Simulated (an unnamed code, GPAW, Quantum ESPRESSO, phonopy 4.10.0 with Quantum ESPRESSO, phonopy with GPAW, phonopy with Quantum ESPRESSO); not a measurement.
# FeO (Wuestite): modes at Γ in several programs

Is this structure of FeO (Wuestite) stable at the zone centre, and do the programs agree?

Method: DFT PBE, scalar-relativistic, plane waves, PseudoDojo norm-conserving pseudopotentials, collinear spin (first level), in Quantum ESPRESSO 7.5.

The database entry behind the starting cell differs from later determinations by our own check (inexact against later determinations), so it need not match the best structure at ambient conditions.

## Step 1: Starting point

Symmetry: Fm-3m, No. 225, cubic system. Conventional cell: a = 4.311 Å, b = 4.311 Å, c = 4.311 Å, α = 90.00°, β = 90.00°, γ = 90.00°. Nearest to Fe lie 6 O at 2.16 Å. O has 6 Fe at 2.16 Å nearest. Farther neighbours and most contacts between anions are not listed.

## Step 2: A first look

A cheap run with smearing and empty bands tells whether the crystal has a gap and keeps its moments, which sets the smearing width and the k meshes later on.

This step: DFT PBE, scalar-relativistic, plane waves, PAW (unnamed code).

The input, input.yaml:

```yaml
crystal:
  lattice:
    - [-2.1554, 0.0, 2.1554]
    - [0.0, 2.1554, 2.1554]
    - [-2.1554, 2.1554, 0.0]
  atoms:
    - { symbol: Fe, position: [0.0, 0.0, 0.0], spin: 4.0 }
    - { symbol: O, position: [0.5, 0.5, 0.5], spin: 1.0 }
kpoints:
  mp_grid: { grid: [8, 8, 8] }
hamiltonian:
  xc: pbe
scf:
  occupations: { method: gaussian, width: 0.1 }
output:
  forces: true
  stress: true
  eigenvalues: true
  populations: true
magnetization:
  spin_polarized: true
```

On the command line:

```console
$ dft run input.yaml --threads 4 --pin off --max-ram 9216MiB --backend cpu --events-out ev --progress --plain --runs-dir out
```

Numbers of over 12 decimals in the logs are rounded to 6 here.

The log of the run:

```text
Engine: dft, x86_64-unknown-linux-gnu
Pseudopotentials: kind: paw
Pseudopotential: Fe, paw, valence charge 16, recommended cutoff 420 eV (normal), Fe.paw
Pseudopotential: O, paw, valence charge 6, recommended cutoff 420 eV (normal), O.paw
Functional definition: PBE
  parameter kappa = 0.804
  parameter beta = 0.066725
  exchange = pbe_x(kappa = kappa, mu = beta*pi^2/3)
  correlation = pbe_c(beta = beta)
Crystal: 2 atoms, lattice volume = 20.027 Å³
Basis set: ecut = 420 eV, 387 PW (Γ), exchange–correlation on 48×48×48 points (8 copies of the dense FFT grid, shifted against one another)
Bands: 18, of which v1, the nominal top of the filled ones, is band 11 counted from 1 (10 counted from 0)
Symmetry: 48 space group operations
Space group: Fm-3m (ITA 225), of the structure as read, at distance tolerance 2.7e-5 Å
[...]
atom   2  O     -0.00000000    -0.00000000    -0.00000000
  max |Σ_I F_I| component: 1.41e-29 eV/Å
--- Stress (GPa, compression-positive) ---
       -0.159861      -0.000000       0.000000
        0.000000      -0.159861       0.000000
        0.000000      -0.000000      -0.159861
  P = ⅓ Tr σ = -0.1599 GPa (-1.599 kbar)
--- Band table (eV; the first three rows and the last of 58) ---
  k-point 0 ↑: bands = [... 7 lower, 10.7439, 10.7494, 10.7494, 10.7494, 10.9476, 10.9476, 14.6212, 29.8264, ... 3 higher]
  k-point 1 ↑: bands = [... 7 lower, 9.6800, 10.8809, 10.8809, 11.1997, 12.0600, 12.0600, 15.6232, 27.7644, ... 3 higher]
  k-point 2 ↑: bands = [... 7 lower, 8.7538, 11.1544, 11.1544, 11.5253, 13.1680, 13.1680, 17.2995, 25.1189, ... 3 higher]
  k-point 28 ↓: bands = [... 7 lower, 9.0283, 14.5791, 14.5791, 15.3840, 15.7129, 16.4646, 23.3297, 24.3519, ... 3 higher]
--- Löwdin populations: 2 sites ---
  site symbol       q [e]    m [muB]
     0     Fe     14.8842     3.5881
     1      O      6.9932     0.4200
  spilling = 0.005571 (of n_electrons = 22.000000)
[key lines of the parts left out:]
SCF converged after 10 iterations
Magnetization: 4.0023 μB (13.0012 up, 8.9988 down)
Free energy (F): -5047.118509 eV
Fermi energy:    14.638251 eV
```

The job ended after 0.73 s (4 threads of Intel Xeon Platinum 8559C (Emerald Rapids), shared host; peak memory 0.35 GiB).

Worked out from the results:

| Quantity | Value |
| --- | --- |
| site moments | 3.450, 0.3211 μB |
| pressure | -0.1599 GPa |
| volume per atom | 10.01 Å³ |
| gap on the k-mesh | 0 eV |

No gap opens on this mesh, so smearing is kept; the start stands at -0.16 GPa.

## Step 3: Relaxing the cell, Quantum ESPRESSO PBE

A level has its own equilibrium cell, which is sought here; levels that aren't relaxed below take the first one's cell. Plane waves with collinear spin potentials: the basis doesn't move with the atoms and converges with the cutoff.

This step: DFT PBE, scalar-relativistic, plane waves, PseudoDojo norm-conserving pseudopotentials, collinear spin (Quantum ESPRESSO 7.5).

The input, relax.py:

```python
import os
import numpy as np
from ase.io import read, write
from ase.calculators.espresso import Espresso, EspressoProfile
from ase.constraints import FixSymmetry
from ase.optimize import BFGS
from ase.filters import FrechetCellFilter

moments = [4.17, 0.38]
def calculator(label):
    return Espresso(profile=EspressoProfile(command='mpirun -n 4 pw.x -nk 4', pseudo_dir=os.path.abspath('pseudo')), directory=label,
                    pseudopotentials={'Fe': 'Fe.upf', 'O': 'O.upf'}, kpts=(16, 16, 16),
                    input_data=dict(ecutwfc=94.0, ecutrho=376.0, occupations='smearing', smearing='fd', degauss=0.00735, conv_thr=1e-10,
                                    mixing_beta=0.4, electron_maxstep=200, tprnfor=True, tstress=True))

atoms = read('POSCAR')
atoms.set_initial_magnetic_moments(moments)
atoms.set_constraint(FixSymmetry(atoms, symprec=1e-3))
atoms.calc = calculator('relax')
opt = BFGS(FrechetCellFilter(atoms), trajectory='relax.traj')
if not opt.run(fmax=0.002, steps=80):
    raise RuntimeError('relaxation not converged')
print('cell', atoms.cell.cellpar().round(4), 'volume per atom', round(atoms.get_volume() / len(atoms), 4))
```

The input, POSCAR:

```
Fe O 
 1.0000000000000000
    -2.1554000000000002    0.0000000000000000    2.1554000000000002
     0.0000000000000000    2.1554000000000002    2.1554000000000002
    -2.1554000000000002    2.1554000000000002    0.0000000000000000
 Fe  O  
   1   1
Direct
 -0.0000000000000000  0.0000000000000000 -0.0000000000000000
  0.5000000000000000  0.5000000000000000  0.5000000000000000
```

On the command line:

```console
$ python relax.py
```

The log of the run:

```text
[clock times left out]
Step          Energy          fmax
BFGS:    0    -3860.353229        0.042853
BFGS:    1    -3860.353296        0.032416
BFGS:    2    -3860.353381        0.000174
cell [ 3.0444  3.0444  3.0444 60.     60.     60.    ] volume per atom 9.9758
```

Relaxation path:

```
step  energy less that of the first step (eV)  volume (Å³)
   1                                   0.0000        20.03
   2                                  -0.0001        20.01
   3                                  -0.0002        19.95
```

```
conventional cell, symmetrised  before  after  change
                         a (Å)   4.311  4.305  -0.1 %
                         b (Å)   4.311  4.305  -0.1 %
                         c (Å)   4.311  4.305  -0.1 %
              volume (Å³/atom)   10.01   9.98  -0.4 %
```

The relaxed structure:

```xyz
2
Lattice="-2.1527 0.0000 2.1527 0.0000 2.1527 2.1527 -2.1527 2.1527 0.0000" Properties=species:S:1:pos:R:3 pbc="T T T"
Fe    0.0000    0.0000    0.0000
O    -2.1527    2.1527    2.1527
```

Numbers from this step:

```yaml
volume_per_atom: 9.976 Å³
site_moments: 3.466, 0.32 μB
```

The cutoff is raised for this step, since the stress converges more slowly than the forces and a low one would shrink the cell.

## Step 4: Displaced cells, Quantum ESPRESSO PBE (own cell)

At the zone centre all cells move alike, so single atoms of the unit cell are moved, by 0.03 Å along the few directions that symmetry leaves unlike.

The input, forces.py:

```python
import os
import numpy as np
from ase.io import read, write
from ase.calculators.espresso import Espresso, EspressoProfile
from glob import glob

moments = [4.17, 0.38]
def calculator(label):
    return Espresso(profile=EspressoProfile(command='mpirun -n 4 pw.x -nk 4', pseudo_dir=os.path.abspath('pseudo')), directory=label,
                    pseudopotentials={'Fe': 'Fe.upf', 'O': 'O.upf'}, kpts=(16, 16, 16),
                    input_data=dict(ecutwfc=82.0, ecutrho=328.0, occupations='smearing', smearing='fd', degauss=0.00735, conv_thr=1e-10,
                                    mixing_beta=0.4, electron_maxstep=200, tprnfor=True, tstress=False))

forces = []
for name in sorted(glob('POSCAR-*')):
    atoms = read(name, format='vasp')
    atoms.set_initial_magnetic_moments(np.repeat(moments, 1))
    atoms.calc = calculator(name.replace('POSCAR', 'disp'))
    forces.append(atoms.get_forces())
    print(name, 'energy', round(atoms.get_potential_energy(), 6), 'eV  largest force', round(float(abs(forces[-1]).max()), 5), 'eV/A', flush=True)
np.save('forces.npy', np.array(forces))
```

The input, POSCAR:

```
Fe O 
 1.0000000000000000
    -2.1526929000000004    0.0000000000000000    2.1526929000000008
     0.0000000000000000    2.1526929000000004    2.1526929000000004
    -2.1526929000000004    2.1526929000000008    0.0000000000000000
 Fe  O  
   1   1
Direct
  0.0000000000000000  0.0000000000000000 -0.0000000000000000
  0.5000000000000000  0.5000000000000001  0.5000000000000000
```

The input, displace.py:

```python
import phonopy
from phonopy.interface.calculator import read_crystal_structure, write_supercells_with_displacements

cell, info = read_crystal_structure('POSCAR', interface_mode='vasp')
cell.magnetic_moments = [4.17, 0.38]
ph = phonopy.Phonopy(cell, supercell_matrix=[1, 1, 1], primitive_matrix='P')
ph.generate_displacements(distance=0.03)
write_supercells_with_displacements('vasp', ph.supercell, ph.supercells_with_displacements)
ph.save('phonopy_disp.yaml')
print(len(ph.supercells_with_displacements), 'displaced supercells of', len(ph.supercell), 'atoms')
```

On the command line:

```console
$ python displace.py
$ python forces.py
```

The log of the run:

```text
POSCAR-001 energy -3860.341467 eV  largest force 0.06668 eV/A
POSCAR-002 energy -3860.341464 eV  largest force 0.06672 eV/A
```

The largest force component is 0.067 eV/Å.

## Step 5: From forces to phonons, Quantum ESPRESSO PBE (own cell)

Forces over shifts give the constants, symmetry fills in the rest, and the drift of the forces is removed so that the acoustic modes vanish at Γ.

The input, phonons.py:

```python
import numpy as np
import phonopy

ph = phonopy.load('phonopy_disp.yaml', produce_fc=False, is_nac=False)
f = np.load('forces.npy')
ph.forces = f - f.mean(axis=1, keepdims=True)
ph.produce_force_constants()
ph.symmetrize_force_constants()
ph.run_qpoints([[0, 0, 0]])
print('THz', np.round(ph.qpoints.frequencies[0], 3))
ph.set_irreps([0, 0, 0], degeneracy_tolerance=0.05)
ph.show_irreps()
```

On the command line:

```console
$ python phonons.py
```

The log of the run:

```text
THz [0.    0.    0.    7.861 7.861 7.861]
RuntimeError: Magnetic space group is not supported.
```

Worked out from the results:

```yaml
highest_optical_zone_centre_mode_no_lo_to_term: 262.2 cm⁻¹
lowest_optical_zone_centre_mode: 262.2 cm⁻¹
```

No LO-TO term; unit eigenvectors of the mass-weighted matrix. The modes at Γ (shares of kinetic energy by element, %):

```
mode  frequency (cm⁻¹)  Fe %  O %
   1               0.0    78   22
   2               0.0    78   22
   3               0.0    78   22
   4             262.2    22   78
   5             262.2    22   78
   6             262.2    22   78
```

Displacements in mode 4 (262.2 cm⁻¹), the largest set to 1:
```
Fe1  0.00 -0.29  0.00
O2   0.00  1.00  0.00
```

The lowest optical mode at Γ lies at 262 cm⁻¹.

## Step 6: Relaxing the cell, GPAW PBE

A level has its own equilibrium cell, which is sought here; levels that aren't relaxed below take the first one's cell. Plane waves don't move with the atoms and converge with the cutoff; the PAW setups add fixed atomic parts.

This step: DFT PBE, scalar-relativistic, plane waves, GPAW PAW setups, collinear spin (GPAW 26.7.0).

The input, relax.py:

```python
import os
import numpy as np
from ase.io import read, write
from gpaw import GPAW, PW, FermiDirac
from ase.constraints import FixSymmetry
from ase.optimize import BFGS
from ase.filters import FrechetCellFilter

moments = [4.17, 0.38]
def calculator(label):
    return GPAW(mode=PW(850), xc='PBE', kpts={'size': (16, 16, 16), 'gamma': True}, occupations=FermiDirac(0.1),
                convergence={'forces': 1e-4, 'density': 1e-7}, maxiter=200, txt=label + '.txt')

atoms = read('POSCAR')
atoms.set_initial_magnetic_moments(moments)
atoms.set_constraint(FixSymmetry(atoms, symprec=1e-3))
atoms.calc = calculator('relax')
opt = BFGS(FrechetCellFilter(atoms), trajectory='relax.traj')
if not opt.run(fmax=0.002, steps=80):
    raise RuntimeError('relaxation not converged')
print('cell', atoms.cell.cellpar().round(4), 'volume per atom', round(atoms.get_volume() / len(atoms), 4))
```

POSCAR is that of step 4.

On the command line:

```console
$ mpirun -n 4 gpaw python relax.py
```

The log of the run:

```text
[clock times left out]
Step          Energy          fmax
BFGS:    0      -15.947025        0.124693
BFGS:    1      -15.947728        0.092601
BFGS:    2      -15.948809        0.001222
cell [ 3.0549  3.0549  3.0549 60.     60.     60.    ] volume per atom 10.0799
cell [ 3.0549  3.0549  3.0549 60.     60.     60.    ] volume per atom 10.0799
cell [ 3.0549  3.0549  3.0549 60.     60.     60.    ] volume per atom 10.0799
cell [ 3.0549  3.0549  3.0549 60.     60.     60.    ] volume per atom 10.0799
```

Relaxation path:

```
step  energy less that of the first step (eV)  volume (Å³)
   1                                   0.0000        19.95
   2                                  -0.0007        20.00
   3                                  -0.0018        20.16
```

```
conventional cell, symmetrised  before  after  change
                         a (Å)   4.305  4.320  +0.3 %
                         b (Å)   4.305  4.320  +0.3 %
                         c (Å)   4.305  4.320  +0.3 %
              volume (Å³/atom)    9.98  10.08  +1.0 %
```

The relaxed structure:

```
CELL_PARAMETERS angstrom
-2.16016 0.00000 2.16016
0.00000 2.16016 2.16016
-2.16016 2.16016 0.00000
ATOMIC_POSITIONS crystal
Fe 0.00000 0.00000 0.00000
O 0.50000 0.50000 0.50000
```

Numbers from this step:

```
volume per atom : 10.08 Å³
site moments    : 3.543, 0.234 μB
```

Its volume is 1.0 % above that of the first level. The cutoff is raised for this step, since the stress converges more slowly than the forces and a low one would shrink the cell.

## Step 7: Displaced cells, GPAW PBE (own cell)

The input, forces.py:

```python
import os
import numpy as np
from ase.io import read, write
from gpaw import GPAW, PW, FermiDirac
from glob import glob
from ase.parallel import parprint, world

moments = [4.17, 0.38]
def calculator(label):
    return GPAW(mode=PW(600), xc='PBE', kpts={'size': (16, 16, 16), 'gamma': True}, occupations=FermiDirac(0.1),
                convergence={'forces': 1e-4, 'density': 1e-7}, maxiter=200, txt=label + '.txt')

forces = []
for name in sorted(glob('POSCAR-*')):
    atoms = read(name, format='vasp')
    atoms.set_initial_magnetic_moments(np.repeat(moments, 1))
    atoms.calc = calculator(name.replace('POSCAR', 'disp'))
    forces.append(atoms.get_forces())
    parprint(name, 'energy', round(atoms.get_potential_energy(), 6), 'eV  largest force', round(float(abs(forces[-1]).max()), 5), 'eV/A', flush=True)
if world.rank == 0:
    np.save('forces.npy', np.array(forces))
```

The input, POSCAR:

```
Fe O 
 1.0000000000000000
    -2.1601553999999989    0.0000000000000000    2.1601553999999989
     0.0000000000000000    2.1601553999999994    2.1601553999999981
    -2.1601553999999989    2.1601553999999998    0.0000000000000000
 Fe  O  
   1   1
Direct
 -0.0000000000000000  0.0000000000000000 -0.0000000000000000
  0.4999999999999999  0.5000000000000000  0.5000000000000001
```

displace.py is that of step 4.

On the command line:

```console
$ python displace.py
$ mpirun -n 4 gpaw python forces.py
```

The log of the run:

```text
POSCAR-001 energy -15.80352 eV  largest force 0.06479 eV/A
POSCAR-002 energy -15.803517 eV  largest force 0.06488 eV/A
```

Numbers from this step:

| Property | Result |
| --- | --- |
| net force left over, by displaced cell | 0, 1.00e-4 eV/Å |

The largest force component is 0.065 eV/Å. The forces are taken at 600 eV, well under the cutoff of the relaxation, so they carry a larger basis error.

[end of part 1 of 2]

[Host names and launcher messages were left out of these logs when they were recorded.]

[Logs are printed without paths, hosts, clocks, repeated set-up lines and the standing remarks that a program may print on its own settings, such as how far it seeks lower states.]

[Hosts, paths, dates, database ids (printed as entryN), source tags and the programs' standing remarks are cut or masked in the printed files.]
